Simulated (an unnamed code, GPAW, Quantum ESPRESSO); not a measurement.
# Angle-resolved view of the (001) face of PtTe (12-atom slab), part 7 of 9

How far below the vacuum do the levels of the (001) face of PtTe (12-atom slab) lie, and where along the normal do they sit?

What experiments report for this system:
- Band energy, surface band crossing at M-bar relative to Fermi level: -1.4 eV (ARPES, 11 eV laser, curvature analysis; crystal cleaved in vacuum; 7 K; very weak surface-band feature, read from a curvature plot and assigned by comparison with theory). “Electronic and topological properties of the van der Waals layered superconductor PtTe”, 2022, arxiv:2203.06655.

unnamed code, Quantum ESPRESSO 7.5 and GPAW 26.7.0; DFT, LDA, plane-wave PAW, default files, scalar-relativistic (the session's first sound run).

So far, work function, upper face (eV): step 3 (relaxing the atoms, LDA) 4.73; step 4 (bands by layer, LDA) 4.79; step 5 (with spin–orbit coupling, LDA spin-orbit) 4.78; step 8 (Quantum ESPRESSO: planar potential) 4.82.

### 10. Quantum ESPRESSO: bands

Level of this step: DFT, LDA, plane waves, ultrasoft GBRV pseudopotentials, scalar-relativistic (Quantum ESPRESSO).

The bands are solved at chosen points on the fixed potential, and their plane-wave coefficients give each state's share by layer.

bands.in

```
&control
  calculation = 'bands'
  prefix = 'pes'
  outdir = './tmp'
  pseudo_dir = './pp'
  verbosity = 'high'
/
&system
  ibrav = 0
  nat = 12
  ntyp = 2
  ecutwfc = 40.0
  ecutrho = 200.0
  occupations = 'smearing'
  nbnd = 81
  smearing = 'fd'
  degauss = 0.00147
/
&electrons
  conv_thr = 7.2e-08
  mixing_beta = 0.3
  electron_maxstep = 120
  mixing_mode = 'local-TF'
  diago_full_acc = .true.
/
ATOMIC_SPECIES
Te 127.6000 te_lda_v1.uspp.F.UPF
Pt 195.0840 pt_lda_v1.4.uspp.F.UPF
CELL_PARAMETERS angstrom
 3.963132252 0.000000000 0.000000000
 -1.981566126 3.432173209 0.000000000
 0.000000000 0.000000000 30.238754643
ATOMIC_POSITIONS crystal
Te 0.666666667 0.333333333 0.779050702
Pt 0.333333333 0.666666667 0.739794058
Pt -0.000000000 -0.000000000 0.692469323
Te 0.666666667 0.333333333 0.652529680
Te 0.333333333 0.666666667 0.564762715
Pt 0.000000000 0.000000000 0.524451229
Pt 0.666666667 0.333333333 0.475548771
Te 0.333333333 0.666666667 0.435237285
Te 0.000000000 0.000000000 0.347470320
Pt 0.666666667 0.333333333 0.307530677
Pt 0.333333333 0.666666667 0.260205942
Te 0.000000000 0.000000000 0.220949298
K_POINTS crystal
38
 0.33333333 0.33333333 0.00000000 1
 0.31250000 0.31250000 0.00000000 1
 0.29166667 0.29166667 0.00000000 1
 0.27083333 0.27083333 0.00000000 1
 0.25000000 0.25000000 0.00000000 1
 0.22916667 0.22916667 0.00000000 1
 ! [... 30 more points ...]
 0.37500000 0.25000000 0.00000000 1
 0.35416667 0.29166667 0.00000000 1
```

Run with:

```
OMP_NUM_THREADS=1 mpirun -n 4 pw.x -nk 4 -in bands.in > bands.out
```

The log of the run:

```text
[banner, memory and clock lines left out]
Program PWSCF v.7.5 starts

          URL

     Atomic positions and unit cell read from directory:
     ./tmp/pes.save/

     Message from routine setup:
     using ibrav=0 with symmetry is DISCOURAGED, use correct ibrav instead

     G-vector sticks info

     bravais-lattice index     =            0
     lattice parameter (alat)  =       7.4892  a.u.
     unit-cell volume          =    2775.6728 (a.u.)^3
     number of atoms/cell      =           12
     number of atomic types    =            2
     number of electrons       =       132.00
     number of Kohn-Sham states=           81
     kinetic-energy cutoff     =      40.0000  Ry
     charge density cutoff     =     200.0000  Ry
     Exchange-correlation=  SLA  PZ   NOGX NOGC
                           (   1   1   0   0   0   0   0)

     celldm(1)=   7.489235  celldm(2)=   0.000000  celldm(3)=   0.000000
     celldm(4)=   0.000000  celldm(5)=   0.000000  celldm(6)=   0.000000

     crystal axes: (cart. coord. in units of alat)
               a(1) = (   1.000000   0.000000   0.000000 )
               a(2) = (  -0.500000   0.866025   0.000000 )
               a(3) = (   0.000000   0.000000   7.630014 )

     reciprocal axes: (cart. coord. in units 2 pi/alat)
               b(1) = (  1.000000  0.577350 -0.000000 )
               b(2) = (  0.000000  1.154701  0.000000 )
               b(3) = (  0.000000 -0.000000  0.131061 )

     PseudoPot. # 1 for Te read from file:
     ./pp/te_lda_v1.uspp.F.UPF
     Pseudo is Ultrasoft + core correction, Zval =  6.0
     Generated by new atomic code, or converted to UPF format
     Using radial grid of  891 points,  5 beta functions with:
                l(1) =   0
                l(2) =   0
                l(3) =   1
                l(4) =   1
                l(5) =   2
     Q(r) pseudized with  6 coefficients,  rinner =    1.800   1.800   1.800
                                                       1.800   1.800

     PseudoPot. # 2 for Pt read from file:
     ./pp/pt_lda_v1.4.uspp.F.UPF
     Pseudo is Ultrasoft + core correction, Zval = 16.0
     Generated by new atomic code, or converted to UPF format
     Using radial grid of  985 points,  6 beta functions with:
                l(1) =   0
                l(2) =   0
                l(3) =   1
                l(4) =   1
                l(5) =   2
                l(6) =   2
     Q(r) pseudized with  8 coefficients,  rinner =    1.300   1.300   1.300
                                                       1.300   1.300

     atomic species   valence    mass     pseudopotential
     Te                6.00   127.60000     Te( 1.00)
     Pt               16.00   195.08400     Pt( 1.00)

     12 Sym. Ops., with inversion, found ( 6 have fractional translation)

                                    s                        frac. trans.

      isym =  1     identity

 cryst.   s( 1) = (     1          0          0      )
                  (     0          1          0      )
                  (     0          0          1      )

 cart.    s( 1) = (  1.0000000  0.0000000  0.0000000 )
                  (  0.0000000  1.0000000  0.0000000 )
                  (  0.0000000  0.0000000  1.0000000 )

      isym =  2     180 deg rotation - cart. axis [1,0,0]

 cryst.   s( 2) = (     1          0          0      )    f =(  0.3333333 )
                  (    -1         -1          0      )       ( -0.3333333 )
                  (     0          0         -1      )       ( -0.0000000 )

 cart.    s( 2) = (  1.0000000 -0.0000000  0.0000000 )    f =(  0.5000000 )
                  (  0.0000000 -1.0000000  0.0000000 )       ( -0.2886751 )
                  (  0.0000000  0.0000000 -1.0000000 )       ( -0.0000000 )

      isym =  3     120 deg rotation - cryst. axis [0,0,1]

 cryst.   s( 3) = (     0          1          0      )
                  (    -1         -1          0      )
                  (     0          0          1      )

 cart.    s( 3) = ( -0.5000000 -0.8660254  0.0000000 )
                  (  0.8660254 -0.5000000  0.0000000 )
                  (  0.0000000  0.0000000  1.0000000 )

      isym =  4     120 deg rotation - cryst. axis [0,0,-1]

 cryst.   s( 4) = (    -1         -1          0      )
                  (     1          0          0      )
                  (     0          0          1      )

 cart.    s( 4) = ( -0.5000000  0.8660254  0.0000000 )
                  ( -0.8660254 -0.5000000  0.0000000 )
                  (  0.0000000  0.0000000  1.0000000 )

      isym =  5     180 deg rotation - cryst. axis [0,1,0]

 cryst.   s( 5) = (    -1         -1          0      )    f =(  0.3333333 )
                  (     0          1          0      )       ( -0.3333333 )
                  (     0          0         -1      )       ( -0.0000000 )

 cart.    s( 5) = ( -0.5000000 -0.8660254  0.0000000 )    f =(  0.5000000 )
                  ( -0.8660254  0.5000000  0.0000000 )       ( -0.2886751 )
                  (  0.0000000  0.0000000 -1.0000000 )       ( -0.0000000 )

      isym =  6     180 deg rotation - cryst. axis [1,1,0]

 cryst.   s( 6) = (     0          1          0      )    f =(  0.3333333 )
                  (     1          0          0      )       ( -0.3333333 )
                  (     0          0         -1      )       ( -0.0000000 )

 cart.    s( 6) = ( -0.5000000  0.8660254  0.0000000 )    f =(  0.5000000 )
                  (  0.8660254  0.5000000  0.0000000 )       ( -0.2886751 )
                  (  0.0000000  0.0000000 -1.0000000 )       ( -0.0000000 )

      isym =  7     inversion

 cryst.   s( 7) = (    -1          0          0      )    f =(  0.3333333 )
                  (     0         -1          0      )       ( -0.3333333 )
                  (     0          0         -1      )       ( -0.0000000 )

 cart.    s( 7) = ( -1.0000000 -0.0000000  0.0000000 )    f =(  0.5000000 )
                  (  0.0000000 -1.0000000  0.0000000 )       ( -0.2886751 )
                  (  0.0000000  0.0000000 -1.0000000 )       ( -0.0000000 )

      isym =  8     inv. 180 deg rotation - cart. axis [1,0,0]

 cryst.   s( 8) = (    -1          0          0      )
                  (     1          1          0      )
                  (     0          0          1      )

 cart.    s( 8) = ( -1.0000000  0.0000000  0.0000000 )
                  (  0.0000000  1.0000000  0.0000000 )
                  (  0.0000000  0.0000000  1.0000000 )

      isym =  9     inv. 120 deg rotation - cryst. axis [0,0,1]

 cryst.   s( 9) = (     0         -1          0      )    f =(  0.3333333 )
                  (     1          1          0      )       ( -0.3333333 )
                  (     0          0         -1      )       ( -0.0000000 )

[...]
k(    2) = (   0.3125000   0.5412659   0.0000000), wk =   0.0526316
        k(    3) = (   0.2916667   0.5051815   0.0000000), wk =   0.0526316
        k(    4) = (   0.2708333   0.4690971   0.0000000), wk =   0.0526316
        k(    5) = (   0.2500000   0.4330127   0.0000000), wk =   0.0526316
        k(    6) = (   0.2291667   0.3969283   0.0000000), wk =   0.0526316
        k(    7) = (   0.2083333   0.3608439   0.0000000), wk =   0.0526316
        k(    8) = (   0.1875000   0.3247595   0.0000000), wk =   0.0526316
        k(    9) = (   0.1666667   0.2886751   0.0000000), wk =   0.0526316
        k(   10) = (   0.1458333   0.2525907   0.0000000), wk =   0.0526316
        k(   11) = (   0.1250000   0.2165064   0.0000000), wk =   0.0526316
        k(   12) = (   0.1041667   0.1804220   0.0000000), wk =   0.0526316
        k(   13) = (   0.0833333   0.1443376   0.0000000), wk =   0.0526316
        k(   14) = (   0.0625000   0.1082532   0.0000000), wk =   0.0526316
        k(   15) = (   0.0416667   0.0721688   0.0000000), wk =   0.0526316
        k(   16) = (   0.0208333   0.0360844   0.0000000), wk =   0.0526316
[...]
cryst. coord.
[...]
k(   31) = (   0.5000000   0.0000000   0.0000000), wk =   0.0526316
        k(   32) = (   0.4791667   0.0416667   0.0000000), wk =   0.0526316
        k(   33) = (   0.4583333   0.0833333   0.0000000), wk =   0.0526316
        k(   34) = (   0.4375000   0.1250000   0.0000000), wk =   0.0526316
        k(   35) = (   0.4166667   0.1666667   0.0000000), wk =   0.0526316
        k(   36) = (   0.3958333   0.2083333   0.0000000), wk =   0.0526316
        k(   37) = (   0.3750000   0.2500000   0.0000000), wk =   0.0526316
        k(   38) = (   0.3541667   0.2916667   0.0000000), wk =   0.0526316

     Dense  grid:   132473 G-vectors     FFT dimensions: (  36,  36, 270)

     Smooth grid:    94551 G-vectors     FFT dimensions: (  36,  36, 240)

     The potential is recalculated from file :
     ./tmp/pes.save/charge-density

     negative rho (up, down):  9.953E-01 0.000E+00
     Starting wfcs are   96 randomized atomic wfcs

     Band Structure Calculation
     Davidson diagonalization with overlap

     Computing kpt #:     1  of    10 on this pool

     Computing kpt #:     2  of    10 on this pool

     Computing kpt #:     3  of    10 on this pool

     Computing kpt #:     4  of    10 on this pool

     Computing kpt #:     5  of    10 on this pool

     Computing kpt #:     6  of    10 on this pool

     Computing kpt #:     7  of    10 on this pool

     Computing kpt #:     8  of    10 on this pool

     Computing kpt #:     9  of    10 on this pool

     Computing kpt #:    10  of    10 on this pool

     ethr =  5.45E-11,  avg # of iterations = 59.4

     End of band structure calculation

          k = 0.3333 0.5774 0.0000 ( 11826 PWs)   bands (ev):

   -46.6587 -46.6587 -46.6062 -46.6062 -46.5804 -46.5804 -46.5594 -46.5043
   -46.5043 -46.4626 -46.4626 -46.3882 -46.3431 -46.3431 -46.3415 -46.3415
   -46.2800 -46.2800  -5.5361  -5.5361  -5.5046  -5.2464  -5.1738  -5.1738
     0.2603   0.2603   0.4833   0.4983   0.6123   0.6668   0.6668   0.7666
     0.7666   0.7811   0.9743   0.9743   1.4478   1.4478   1.5729   2.2957
     2.2957   2.4010   2.6403   2.6403   2.7496   2.7710   2.8634   2.8634
     3.2771   3.3848   3.3848   3.6800   3.6913   3.6913   3.9130   3.9362
     3.9362   4.1767   4.1767   4.2314   4.9096   4.9524   4.9524   5.1585
     5.1585   5.2165   5.5217   5.5217   5.5427   7.5442   7.6899   7.6899
     9.2214   9.2214   9.8502  10.1143  10.1143  10.1622  12.7785  12.7785
    13.1180

          k = 0.3125 0.5413 0.0000 ( 11802 PWs)   bands (ev):

   -46.6584 -46.6584 -46.6073 -46.6073 -46.5791 -46.5791 -46.5591 -46.5092
   -46.4992 -46.4627 -46.4627 -46.3883 -46.3451 -46.3451 -46.3397 -46.3397
   -46.2826 -46.2776  -5.5701  -5.5496  -5.4883  -5.2590  -5.1801  -5.1719
     0.1568   0.2281   0.4520   0.5088   0.5120   0.5923   0.6292   0.7591
     0.8346   0.9766   1.0416   1.1095   1.4266   1.4763   1.6002   2.2836
     2.2851   2.4019   2.4935   2.5324   2.6520   2.9451   2.9468   3.0488
[...]
13.1756

          k = 0.2917 0.5052 0.0000 ( 11820 PWs)   bands (ev):

[...]
12.9686

          k = 0.2708 0.4691 0.0000 ( 11796 PWs)   bands (ev):

[...]
12.9054

          k = 0.2500 0.4330 0.0000 ( 11806 PWs)   bands (ev):

[...]
12.6659

          k = 0.2292 0.3969 0.0000 ( 11815 PWs)   bands (ev):

[...]
12.4972

          k = 0.2083 0.3608 0.0000 ( 11845 PWs)   bands (ev):

[...]
12.3726

          k = 0.1875 0.3248 0.0000 ( 11865 PWs)   bands (ev):

[...]
12.2464

          k = 0.1667 0.2887 0.0000 ( 11881 PWs)   bands (ev):

[...]
12.0381

          k = 0.1458 0.2526 0.0000 ( 11899 PWs)   bands (ev):

[...]
11.9545

          k = 0.1250 0.2165 0.0000 ( 11905 PWs)   bands (ev):

[...]
11.9495

          k = 0.1042 0.1804 0.0000 ( 11919 PWs)   bands (ev):

[...]
11.9545

          k = 0.0833 0.1443 0.0000 ( 11911 PWs)   bands (ev):

[...]
11.7609

          k = 0.0625 0.1083 0.0000 ( 11905 PWs)   bands (ev):

[...]
11.8198

          k = 0.0417 0.0722 0.0000 ( 11895 PWs)   bands (ev):

[...]
11.7566

          k = 0.0208 0.0361 0.0000 ( 11857 PWs)   bands (ev):

[...]
11.5660

[...]
k = 0.5000 0.2887 0.0000 ( 11818 PWs)   bands (ev):

[...]
11.5889

          k = 0.4792 0.3248 0.0000 ( 11816 PWs)   bands (ev):

[...]
11.7215

          k = 0.4583 0.3608 0.0000 ( 11822 PWs)   bands (ev):

[...]
11.8241

          k = 0.4375 0.3969 0.0000 ( 11818 PWs)   bands (ev):

[...]
11.9710

          k = 0.4167 0.4330 0.0000 ( 11812 PWs)   bands (ev):

[...]
12.1979

          k = 0.3958 0.4691 0.0000 ( 11812 PWs)   bands (ev):

[...]
12.5815

          k = 0.3750 0.5052 0.0000 ( 11818 PWs)   bands (ev):

[...]
13.0259

          k = 0.3542 0.5413 0.0000 ( 11800 PWs)   bands (ev):

[...]
-46.2824 -46.2779  -5.5642  -5.5469  -5.4905  -5.2573  -5.1796  -5.1730
     0.1676   0.2241   0.4561   0.4593   0.5083   0.5411   0.7319   0.7408
     0.8656   0.9738   1.0546   1.0580   1.4313   1.4607   1.6051   2.2421
     2.2646   2.3715   2.5827   2.6160   2.7748   2.8440   2.9233   3.0103
     3.1864   3.2635   3.5625   3.6070   3.6250   3.8252   3.8630   3.9142
     3.9656   4.1867   4.2104   4.2920   4.7359   4.9139   5.0010   5.0582
     5.1620   5.2962   5.3827   5.5848   5.7165   7.4801   7.7363   7.7381
     9.2235   9.2351   9.7366   9.9745  10.2045  10.4458  12.6710  12.7609
    13.2351

     XML data file, pseudopotentials, collected wavefunctions

```

A(k,E), total over k along the path and E. Zero: Fermi level.

Ten even steps from '_' (0.0 eV⁻¹) to '@' (17.2 eV⁻¹), each cell a mean:
```
________..::..::::--..____....::........________..::..______
______......::::::..::::..::::::::....::::::::::::::..______
..::::__....________....--::..____..................____....
::____..__......______________________..........__......::::
::::::..______........::::::....::::......__________....::::
________....____..------==----::::::::::::::::::::..________
__............::::::--::....::::..................::::......
................::....------::::::....________________......
________......::::::--::::::--::::--......__________________
____..........::....__________....::--::..............______
--::....::::--..__....______..........::::::........::------
======----::::--==--::......::----::..::--------::::::::==++
----==++++==--==++****######**********++==++++++++==++==----
****##**++++==--__________________::::==++**##%%@@@@##******
====::::::--::::::==++++====++==--::..__..--==------++**++==
==++============--..____________..--**%%**======--==--::====
....--++==--========::::::::::--==++----======------::::....
--====--==++++======++********++==----------======++****==--
##**====--::::--++**************++++==--::..________..::++##
::::::::::----::::................::::--::::::::::--==--::..
________________________________________..::::::::..________
____________________________________________________________
```
Columns: k along the path (Å⁻¹) from 0 to 2.50; rows upwards: E (eV) from -7.7 to 5.7.

Peaks of A(k,E) at the labelled points: for each region the eleven nearest the zero at most, each over 6 % of that point's highest, and the highest may be left out; weight and spread sum the levels within three half widths or 0.3 eV, so near peaks share levels. Peaks of the spectral function, the first 40 of 99 rows:

```
point  weight on  E (eV)  A (1/eV)  weight near the peak  rms spread of levels (eV)
    K      total   -2.94      9.71                     3                      0.051
    K      total   -2.84     14.76                     4                       0.15
    K      total   -2.54      20.5                     6                      0.121
    K      total    -2.3     20.05                     8                      0.191
    K      total   -2.04     16.83                     6                      0.135
    K      total   -1.28     17.82                     6                      0.122
    K      total   -1.06     16.88                     6                      0.122
    K      total    -0.7        19                     3                       0.01
    K      total    1.32     7.793                     3                      0.069
    K      total    1.46     13.47                     3                      0.069
    K      total       3     12.47                     2                          0
    K        top   -3.38      1.96                 1.007                      0.091
    K        top   -2.94     1.521                 0.424                      0.053
    K        top   -2.84     2.008                 0.794                      0.173
    K        top   -2.54     4.595                 1.117                      0.116
    K        top    -2.3      2.85                 1.524                      0.204
    K        top   -2.06     2.865                 0.868                      0.129
    K        top   -1.28     3.118                 1.185                      0.113
    K        top   -1.06     4.077                 1.185                      0.113
    K        top    -0.7      2.54                 0.393                      0.008
    K        top    1.46      3.16                 0.509                      0.026
    K        top       3     3.352                  0.54                          0
    K     middle   -3.36     8.064                  1.79                      0.102
    K     middle   -2.94     2.795                 0.925                      0.049
    K     middle   -2.84     4.597                 0.982                       0.09
    K     middle   -2.54      1.51                 1.209                      0.081
    K     middle    -2.3      6.76                 1.526                      0.134
    K     middle      -2     5.855                 1.725                      0.138
    K     middle   -1.28     6.295                 1.377                      0.097
    K     middle   -1.08     2.279                 1.377                      0.097
    K     middle    -0.7      6.04                 0.968                       0.01
    K     middle    1.32     4.876                  0.85                      0.044
    K     middle       3     1.431                 0.227                          0
    Γ      total    -1.9     38.73                     9                      0.105
    Γ      total   -1.68     19.96                     9                      0.105
    Γ      total   -1.28     6.943                     1                          0
    Γ      total   -0.62     6.613                     1                          0
    Γ      total    0.28      6.69                     1                          0
    Γ      total    0.72     13.62                     4                      0.116
    Γ      total    0.96     13.69                     6                      0.202
```

Levels are drawn here with a half width of 0.05 eV, so heights of A(k,E) don't compare between steps with other widths.

[end of part 7 of 9]

[Logs are printed without paths, hosts, clocks, repeated set-up lines and the standing remarks that a program may print on its own settings, such as how far it seeks lower states.]

[Hosts, paths, dates, database ids (printed as entryN), source tags and the programs' standing remarks are cut or masked in the printed files.]

[Maps of the electrostatic potential energy from the unnamed code leave out the sawtooth potential of an applied field or a dipole correction, so their vacuum need not be flat; work functions include it.]
